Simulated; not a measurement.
# CuO (Tenorite) in Cc, not its usual structure: exchange against strain, a fit and a prediction

How does one exchange coupling of CuO (Tenorite) in Cc, not its usual structure follow strain? One row of the series is withheld as a test of the fit.

Main program and level: unnamed code; PBEsol with U = 6 eV on Cu d; plane-wave spin-polarised DFT, collinear, PAW, exchange couplings from one run's states; PAW set soft_1.

In doubt: couplings from runs with rigid moments are approximate, which bears on exchange couplings and what follows from them.

**1. The structure**

It takes space group Cc (No. 9, monoclinic). Conventional cell: a = 4.689 Å, b = 3.427 Å, c = 5.132 Å, α = 90.00°, β = 99.65°, γ = 90.00°. Nearest to Cu lie 4 O at 1.91 to 2.02 Å. Nearest to O lie 4 Cu at 1.91 to 2.02 Å. Farther neighbours and most contacts between anions are not listed.

**2. The reference run**

input.yaml

```yaml
crystal:
  lattice:
    - [4.6893, -3.4268, 0.0]
    - [4.6893, 0.0, 0.0]
    - [-0.8605543552, 0.0, 5.0594363927]
  atoms:
    - { symbol: Cu, position: [0.7532, 0.4968, 0.0], spin: 0.5 }
    - { symbol: Cu, position: [0.2532, 0.4968, 0.0], spin: -0.5 }
    - { symbol: Cu, position: [0.2468, 0.0032, 0.5], spin: 0.5 }
    - { symbol: Cu, position: [0.7468, 0.0032, 0.5], spin: -0.5 }
    - { symbol: O, position: [0.0829, 0.4056, 0.2537] }
    - { symbol: O, position: [0.5829, 0.4056, 0.2537] }
    - { symbol: O, position: [0.9171, 0.5714, 0.7537] }
    - { symbol: O, position: [0.4171, 0.5714, 0.7537] }
magnetization:
  spin_polarized: true
kpoints:
  mp_grid: { grid: [5, 10, 6] }
  band_path:
    path:
      - [0.0, 0.0, 0.0]
      - [-0.5, 0.0, 0.0]
      - [-0.5, 0.0, -0.5]
      - [0.0, 0.0, -0.5]
      - [0.0, 0.0, 0.0]
      - [0.5, 0.5, -0.5]
      - [0.0, 0.5, -0.5]
    npoints: 11
hamiltonian:
  xc: pbesol
  hubbard:
    sites: [{ species: Cu, l: d, u_eff: 6.0, starting_ns: occupation_matrices }]
    projectors: ortho-atomic
  pseudopotentials: { kind: paw, paw: { folder: soft_1 }, xc_functional: pbe }
scf:
  occupations: { method: fermi_dirac, width: 0.05 }
  lower_state_search: "off"
output:
  write_bands: true
  eigenstates:
    nscf_kmesh: { grid: [5, 10, 6] }
    top_band: c100
    exchange_couplings: { magnetic: [{ species: Cu }], moments: rigid }
checkpoint:
  read: ground.run
```

Run with:

```bash
$ dft run input.yaml --threads 4 --pin off --max-ram 8192MiB --backend cpu --events-out ev --progress --plain --runs-dir out
```

Numbers of over 12 decimals in the logs are rounded to 6 here.

The log of the run:

```text
[...]
k-point 1 ↑: bands = [... 46 lower, 9.1168, 9.1372, 9.9666, 11.0522, 12.5272, 12.7461, 13.5667, 15.2699, ... 8 higher]
  k-point 2 ↑: bands = [... 46 lower, 9.3341, 9.4063, 9.9489, 10.6918, 12.3579, 12.4135, 14.4988, 15.9508, ... 8 higher]
  k-point 95 ↓: bands = [... 46 lower, 8.9212, 8.9611, 9.7637, 9.8832, 12.1810, 12.3358, 17.2451, 17.2684, ... 8 higher]
Occupation matrices written to <dir>
[key lines of the parts left out:]
SCF converged after 15 iterations
Magnetization: -0.0000 μB (50.0000 up, 50.0000 down)
Free energy (F): -28588.421405 eV
Fermi energy:    11.382137 eV
```

The job ended after 1.8 min (4 threads of Intel Xeon Platinum 8488C (Sapphire Rapids), shared host; peak memory 1.9 GiB).

The state is antiferromagnetic, the couplings are taken by the formula for rigid moments, and E = −Σ J_ij e_i·e_j over ordered pairs of unit vectors. The series follows the Cu–Cu pairs at 3.76 Å that are the strongest in this run. The other runs scale the cell and the atoms with it by 1 + ε, without relaxing, and converge the same order anew.

**3. The series**

| strain ε (%) | J (meV) | mean-field temperature (K) | largest moment (μB) | cheapest rotation on the mesh | gap |
| --- | --- | --- | --- | --- | --- |
| -4 | -16.92 | 364 | 0.53 | negative | open |
| -2 | -15.74 | 337 | 0.54 | negative | open |
| -1 | -15.17 | 325 | 0.54 | negative | open |
| 0 | -14.64 | 313 | 0.54 | negative | open |
| +1 | ? | ? | ? | ? | ? |
| +2 | -13.63 | 293 | 0.54 | negative | open |
| +4 | -12.7 | 276 | 0.53 | negative | open |

The cheapest rotation is the lowest energy of a small turn of the moments; a negative one marks a state that is not the lowest by its couplings. Wanted: J at strain ε = +1 %.

**4. The fit**

J is a net of several terms, and no law is assured; as a first guess try a power of the distance, |J| ∝ d^(−n), a straight line of ln|J| against ln(1 + ε): ln|J| = a + b ln(1 + ε), with n = −b.

| x = ln(1 + ε) | y = ln\|J\| | x − x̄ | y − ȳ | fit |
| --- | --- | --- | --- | --- |
| -0.04082 | 2.828 | -0.0388 | 0.138 | 2.830 |
| -0.02020 | 2.756 | -0.0182 | 0.0659 | 2.756 |
| -0.01005 | 2.719 | -0.00804 | 0.0290 | 2.719 |
| 0 | 2.684 | 0.00201 | -0.00652 | 2.683 |
| 0.01980 | 2.612 | 0.0218 | -0.0780 | 2.612 |
| 0.03922 | 2.542 | 0.0412 | -0.149 | 2.542 |

With x̄ = -0.002009 and ȳ = 2.690, least squares gives b = Σ(x − x̄)(y − ȳ)/Σ(x − x̄)² = -3.587 and a = ȳ − b x̄ = 2.683. At x = 0.009950 the line gives y = 2.647, so J = -14.1 meV.

**5. Results**

```
J predicted by the fit                     : -14.1 meV
J of the withheld run                      : -14.1 meV
mean-field temperature of the withheld run : 302 K
largest moment of the withheld run         : 0.539 μB
its cheapest rotation and gap              : negative, open
```

The fit predicts -14.1 meV, and the withheld run gave -14.1 meV: a miss of under 1 %. The line holds the rows used within 1 % of J. The mean exponent is n = 3.6; between neighbouring rows it runs from 3.5 to 3.6. In 7 of the 7 runs the program gave no Tyablikov temperature (state not lowest). In every row the state is not the lowest by its own couplings, so another order may lie lower. Where the cheapest rotation is negative the state is not the lowest by its own couplings, or nearly so, and the mean-field temperature can be that of another order; the fit is made on J alone. At constrained moments the reference run gives -15.0 meV for these pairs.

To bear in mind: Computed site moments are counted inside spheres whose size follows the cell. Couplings at rigid moments can miss size and sign. Atoms were strained with the cell and not relaxed. Temperatures are mean-field values for classical spins, which lie above the model's own transition. Against total energies, these couplings put the other orders at 3.4 meV («antiferro +−», self-consistent 7.7), 32 meV («antiferro q=(0,0,1/2) +−+−», self-consistent 30), 39 meV («antiferro q=(0,1/2,0) +−+−», self-consistent 37) and 71 meV («ferro ++», self-consistent 82) a magnetic atom above «antiferro q=(1/2,1/2,0) +−+−» (free energies at a smearing of 0.05 eV; pairs out to 7.8 Å, the last 1 Å of which moves the sums by up to 6.1 meV; q in fractions of the reciprocal vectors of the smallest cell). The cell is a database entry; whether it is the phase that this substance takes at low temperature was not checked, so the results belong to this structure alone. The program's own search for lower states was off in the run that this rests on.

[Logs and program files are shortened in this print: banners, set-up blocks, solver, clock and traceback lines can be left out without a mark of their own.]

[Logs are printed without paths, hosts, clocks, repeated set-up lines and the standing remarks that a program may print on its own settings, such as how far it seeks lower states.]

[Hosts, paths, dates, database ids (printed as entryN), source tags and the programs' standing remarks are cut or masked in the printed files.]

[Where a cell is said to come from a database of computed structures, the database is the Materials Project.]
